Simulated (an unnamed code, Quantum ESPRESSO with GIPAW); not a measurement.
# Solid-state NMR of PbTe by GIPAW

Wanted: NMR shieldings for each site of PbTe.

Main program and level: Quantum ESPRESSO with GIPAW 8.0dev (patched build); DFT, PBE, plane-wave PAW (pslibrary 1.0.0 recipes), scalar-relativistic, GIPAW; a patched development version of the program.

**1. The structure**

The structure is cubic, space group Fm-3m (No. 225). The conventional cell has a = 6.462 Å, b = 6.462 Å, c = 6.462 Å, α = 90.00°, β = 90.00°, γ = 90.00°. Nearest to Pb lie 6 Te at 3.23 Å. Nearest to Te lie 6 Pb at 3.23 Å. Farther neighbours and most contacts between anions are not listed.

The cell is an entry of the Crystallography Open Database.

**2. Self-consistent run**

The shielding is a linear response of the occupied states, which this run provides. It is converged far beyond what an energy needs, since the response uses the wavefunctions themselves. No empty states are asked for: the response is solved without them. The mesh has a spacing of 0.15 Å⁻¹ at most. The PAW files were made with ld1.x from the pslibrary 1.0.0 recipes, with GIPAW reconstruction switched on.

Contents of scf.in:

```
&control
  calculation = 'scf'
  prefix = 'x'
  outdir = './tmp/'
  pseudo_dir = './'
/
&system
  ibrav = 0
  nat = 2
  ntyp = 2
  ecutwfc = 55
  ecutrho = 330
  nbnd = 10
/
&electrons
  conv_thr = 1.0d-10
  mixing_beta = 0.7
  electron_maxstep = 100
/
ATOMIC_SPECIES
  Pb 207.200 Pb.pbe-dn-kjpaw_psl.1.0.0-gipaw.UPF
  Te 127.600 Te.pbe-n-kjpaw_psl.1.0.0-gipaw.UPF
CELL_PARAMETERS angstrom
  0.00000000 3.23100000 3.23100000
  3.23100000 0.00000000 3.23100000
  3.23100000 3.23100000 0.00000000
ATOMIC_POSITIONS crystal
  Pb 0.00000000 0.00000000 0.00000000
  Te 0.50000000 0.50000000 0.50000000
K_POINTS automatic
  12 12 12 0 0 0
```

On the command line:

```console
$ mpirun -np 4 pw.x -nk 4 -in scf.in > scf.out
```

The program printed:

```text
[...]
as large as its charge; the limit is 4.5
     Functions over the limit replaced by smooth ones with the moment of the charge, as mend_augmentation asks: 2
     This moves results (see INPUT_PW). Waves and levels in the save fit builds from 8.0dev_s219 on
     using ibrav=0 with symmetry is DISCOURAGED, use correct ibrav instead

     bravais-lattice index     =            0
     lattice parameter (alat)  =       8.6348  a.u.
     unit-cell volume          =     455.2369 (a.u.)^3
     number of atoms/cell      =            2
     number of atomic types    =            2
     number of electrons       =        20.00
     number of Kohn-Sham states=           10
     kinetic-energy cutoff     =      55.0000  Ry
     charge density cutoff     =     330.0000  Ry
     scf convergence threshold =      1.0E-10
     mixing beta               =       0.7000
     number of iterations used =            8  plain     mixing
     Exchange-correlation= SLA-PW-PBX-PBC
                           (   1   4   3   4   0   0   0)
[...]
Pb               14.00   207.20000     Pb( 1.00)
     Te                6.00   127.60000     Te( 1.00)

     48 Sym. Ops., with inversion, found
[...]
number of k points=    72
[...]
Dense  grid:    45863 G-vectors     FFT dimensions: (  50,  50,  50)

     Smooth grid:    25101 G-vectors     FFT dimensions: (  45,  45,  45)

     Initial potential from superposition of free atoms

     starting charge      19.9974, renormalised to      20.0000
     Starting wfcs are   13 randomized atomic wfcs

     Self-consistent Calculation

     iteration #  1     ecut=    55.00 Ry     beta= 0.70
     Davidson diagonalization with overlap
     ethr =  1.00E-02,  avg # of iterations =  1.3

     Threshold (ethr) on eigenvalues was too large:
     Diagonalizing with lowered threshold

     Davidson diagonalization with overlap
     ethr =  2.31E-04,  avg # of iterations =  3.8

     total energy              =   -1233.18004314 Ry
     estimated scf accuracy    <       0.03816068 Ry

     iteration #  2     ecut=    55.00 Ry     beta= 0.70
     Davidson diagonalization with overlap
     ethr =  1.91E-04,  avg # of iterations =  4.0

     total energy              =   -1233.19223135 Ry
     estimated scf accuracy    <       0.01455685 Ry

     iteration #  3     ecut=    55.00 Ry     beta= 0.70
[...]
total energy              =   -1233.19436269 Ry
     estimated scf accuracy    <       0.00059973 Ry

[...]
total energy              =   -1233.19505161 Ry
[...]
iteration # 13     ecut=    55.00 Ry     beta= 0.70
     Davidson diagonalization with overlap
     ethr =  1.48E-12,  avg # of iterations =  2.0

     total energy              =   -1233.19505161 Ry
     estimated scf accuracy    <          1.9E-10 Ry

     iteration # 14     ecut=    55.00 Ry     beta= 0.70
     Davidson diagonalization with overlap
     ethr =  9.60E-13,  avg # of iterations =  3.9

     The search for the lowest empty level did not converge at 1 k points, so a gap is not shown: raise nbnd to see it

     End of self-consistent calculation
     [one-electron energies left out]

!    total energy              =   -1233.19505161 Ry
     total all-electron energy =    -55353.314900 Ry
     estimated scf accuracy    <          8.1E-12 Ry

     The total energy is the sum of the following terms:
     one-electron contribution =     -42.30558650 Ry
     hartree contribution      =      35.81125905 Ry
     xc contribution           =     -49.17101485 Ry
     ewald contribution        =    -102.09821009 Ry
     one-center paw contrib.   =   -1075.43149923 Ry

     convergence has been achieved in  14 iterations
[...]
JOB DONE.
```

The job ended after 33 s (4 MPI ranks of Intel Xeon Platinum 8259CL at 2.50GHz (Skylake/Cascade Lake), shared host; peak memory 0.49 GiB; 2.2 min of CPU time).

It converged in 14 cycles to an estimated accuracy of 8e-12 Ry, on 72 irreducible k-points.

**3. GIPAW: job nmr**

A uniform field breaks periodicity, so gipaw.x applies it as a wave of small q and takes the limit. It solves for the first-order states, builds the induced current and gets the field at each nucleus by Biot–Savart; the PAW spheres add what the smooth waves miss near the nuclei. pawproj makes the reconstruction use the PAW data sets' own projectors.

Contents of nmr.in:

```
&inputgipaw
  job = 'nmr'
  prefix = 'x'
  tmp_dir = './tmp/'
  restart_mode = 'from_scratch'
  verbosity = 'low'
  q_gipaw = 0.01
  spline_ps = .true.
  conv_threshold = 1.0d-14
  use_nmr_macroscopic_shape = .false.
  pawproj(1) = .true.
  pawproj(2) = .true.
/
```

On the command line:

```console
$ mpirun -np 4 gipaw.x -in nmr.in > nmr.out
```

The program printed:

```text
[banner, memory and clock lines left out]
[a note of our patched build left out]

     Parallelizing q-star over 1 images

     IMPORTANT: XC functional enforced from input :
     Exchange-correlation= PBE
                           (   1   4   3   4   0   0   0)
     Any further DFT definition will be discarded
     Please, verify this is what you really want

     In Te.pbe-n-kjpaw_psl.1.0.0-gipaw.UPF the largest augmentation function (projectors 2 and 3, L = 1) is 8.0 times
     as large as its charge; the limit is 4.5
     Functions over the limit replaced by smooth ones with the moment of the charge, as in the saved run: 2

[...]
alpha_pv=     33.5846 eV

     spline_ps is .false., expect some extrapolation errors

     q-space interpolation up to    66.00 Rydberg

     GIPAW job: nmr
     NMR macroscopic correction: no
[...]
Computing the magnetic susceptibility     isolve=0    ethr=  0.1000E-13
     Starting from scratch
     k-point #    1 of    72      pool #  1    cpu time:       1.5
[...]
End of magnetic susceptibility calculation

     f-sum rule (1st term):
           -20.4501         -0.0000         -0.0000
            -0.0000        -20.4501         -0.0000
            -0.0000         -0.0000        -20.4501

     f-sum rule (2nd term):
            -0.1604         -0.0000          0.0000
             0.0000         -0.1604          0.0000
             0.0000          0.0000         -0.1604

     f-sum rule (should be   -20.6126):
           -20.6105         -0.0000         -0.0000
            -0.0000        -20.6105         -0.0000
            -0.0000         -0.0000        -20.6105

[... susceptibilities left out ...]
     Contributions to the NMR chemical shifts: -------------------------------

     Macroscopic shape contribution in ppm:                    0.00
             0.0000          0.0000          0.0000
             0.0000          0.0000          0.0000
             0.0000          0.0000          0.0000

     Core contribution in ppm:

     Atom  1  Pb  pos: (  0.000000  0.000000  0.000000)  core sigma:       11076.09
     Atom  2  Te  pos: (  0.707107  0.707107  0.707107)  core sigma:        5554.20

     Bare contribution in ppm:

     Atom  1  Pb  pos: (  0.000000  0.000000  0.000000)  bare sigma:         118.83
[...]
Atom  2  Te  pos: (  0.707107  0.707107  0.707107)  bare sigma:          41.97
[...]
Diamagnetic contribution in ppm:

     Atom  1  Pb  pos: (  0.000000  0.000000  0.000000)  dia sigma:          36.85
[...]
Atom  2  Te  pos: (  0.707107  0.707107  0.707107)  dia sigma:         -11.09
[...]
Paramagnetic contribution in ppm:

     Atom  1  Pb  pos: (  0.000000  0.000000  0.000000)  para sigma:       -3193.67
[...]
Atom  2  Te  pos: (  0.707107  0.707107  0.707107)  para sigma:       -2127.63
[...]
Paramagnetic US occ-occ contribution in ppm:

     Atom  1  Pb  pos: (  0.000000  0.000000  0.000000)  para_oo sigma:         -14.81
[...]
Atom  2  Te  pos: (  0.707107  0.707107  0.707107)  para_oo sigma:          -3.04
[...]
Paramagnetic US L_R Q_R contribution in ppm:

     Atom  1  Pb  pos: (  0.000000  0.000000  0.000000)  para_lq sigma:       -1954.71
[...]
Atom  2  Te  pos: (  0.707107  0.707107  0.707107)  para_lq sigma:         906.19
[...]
Total NMR chemical shifts in ppm: ---------------------------------------
     (adopting the Simpson convention for anisotropy and asymmetry)-----------

     Atom  1  Pb  pos: (  0.000000  0.000000  0.000000)  Total sigma:        6068.58
          6068.5769         -0.0000         -0.0000
             0.0000       6068.5769         -0.0000
            -0.0000         -0.0000       6068.5769

     Pb      1    anisotropy:      0.00    eta:    0.0000
[...]
Atom  2  Te  pos: (  0.707107  0.707107  0.707107)  Total sigma:        4360.61
          4360.6051         -0.0000         -0.0000
            -0.0000       4360.6051         -0.0000
            -0.0000          0.0000       4360.6051

     Te      2    anisotropy:      0.00    eta:    0.0000
[...]
```

Elapsed: 8 min, on 4 MPI ranks; peak memory 0.35 GiB.

The f-sum rule is met to 0.0021 of 20.6 (0.01 %). Converged shieldings require that this miss be small, but a small miss does not prove them. This build smooths some augmentation functions of the files as it reads them, which, it says, moves results; by how much was not measured here.

From the symmetric part of each tensor, with principal values σ11 ≤ σ22 ≤ σ33: σ_iso is their mean, the span is σ33 − σ11 and the skew 3(σ_iso − σ22)/span. (gipaw.x prints an anisotropy in another convention.)

| site | atom no. | atoms in cell | σ_iso (ppm) | span (ppm) | skew |
| --- | --- | --- | --- | --- | --- |
| Pb | 1 | 1 | 6069 | 0 | - |
| Te | 2 | 1 | 4361 | 0 | - |

The macroscopic shape term is switched off. For a spherical sample the valence susceptibility of this run would add about 9 ppm to every site, a rough estimate, since the susceptibility converges slowly and lacks part of the PAW terms. Differences within the crystal don't depend on it, but shieldings of different compounds can't be compared to better than a few ppm without it.

Pb and Te sit on cubic site symmetry, where the tensor must be isotropic.

**4. From shieldings to shifts**

Covalently bonded atoms count as neighbours within 1.18 times the sum of their radii. Otherwise a cation's neighbours lie within 1.2 times its shortest bond (1.3 for large cations, each anion's radius taken off where they differ), and an anion's are the cations that count it.

```csv
site,atom no.,atoms in cell,surroundings,bonds (Å),σ_iso (ppm)
Pb,1,1,PbTe6,3.231,6069
Te,2,1,bound to Pb6,3.231,4361
```

**5. Other settings and structures**

Each row names what was changed: another mesh tests the sampling of the zone; another functional shows how far the paramagnetic term hangs on the exchange-correlation form; another cutoff tests the basis.

Changes of σ_iso (ppm) against the run above (PBE, cutoffs 55 and 330 Ry, mesh 12×12×12, 34 min). Times are CPU times of pw.x and gipaw.x together, on 4 MPI ranks of Intel Xeon Platinum 8259CL at 2.50GHz (Skylake/Cascade Lake), shared host; on a shared host they are rough. A run is marked as doubtful where the f-sum miss passes 0.015 electrons, or that much for each three atoms in larger cells (with Tl, Pb, Hg, Bi or Sn a third of that, or a mesh spacing over 0.26 Å⁻¹), or where the susceptibility is unphysically large.

```csv
run,CPU time,f-sum miss,Pb,Te
mesh 15×15×15,57 min,0.0010,-77.5,-23.6
LDA,33 min,0.0048,-231.2,-150.8
cutoffs 40 and 240 Ry (marked),18 min,0.020,+16.0,-0.8
mesh 7×7×7 (marked),10 min,0.099,+226.2,+326.9
Wu-Cohen,34 min,0.0047,-42.1,-72.3
```

The largest move is +326.9 ppm, on Te, from mesh 7×7×7.

**6. What came out**

```
207Pb shielding without shape term : 6069 ppm
125Te shielding without shape term : 4361 ppm
```

207Pb has one site (PbTe6), with isotropic shielding 6069 ppm (shape term left out). A shift needs a reference, δ = σ_ref − σ, fixed on measured compounds; for 207Pb of this kind at this level too few were at hand, or they scattered too widely about a line, so none is given. Going to mesh 15×15×15 changes no isotropic shielding by more than 77.5 ppm, a first measure of the error left in that respect. A higher cutoff was not carried through on these files. The largest change with the functional is 231.2 ppm in absolute shielding; part of that drops out once each functional has its own reference line. Spin-orbit coupling is missing, which matters for Pb and Te. The scalar-relativistic files are used with non-relativistic response operators, which weighs most on the heavy atoms' own shieldings. This build of gipaw.x prints that it is not audited and that its numbers are no references by themselves. It also reports spline_ps as false although the input sets it; why was not traced.

[Banner, clock, file and message-heading lines were taken out of the pw.x and gipaw.x logs.]

[Logs are printed without paths, hosts, clocks, repeated set-up lines and the standing remarks that a program may print on its own settings, such as how far it seeks lower states.]

[Hosts, paths, dates, database ids (printed as entryN), source tags and the programs' standing remarks are cut or masked in the printed files.]

[Where no reference line passes its bar on scatter, no shift is given, so a measured shift of this compound may stand uncompared.]
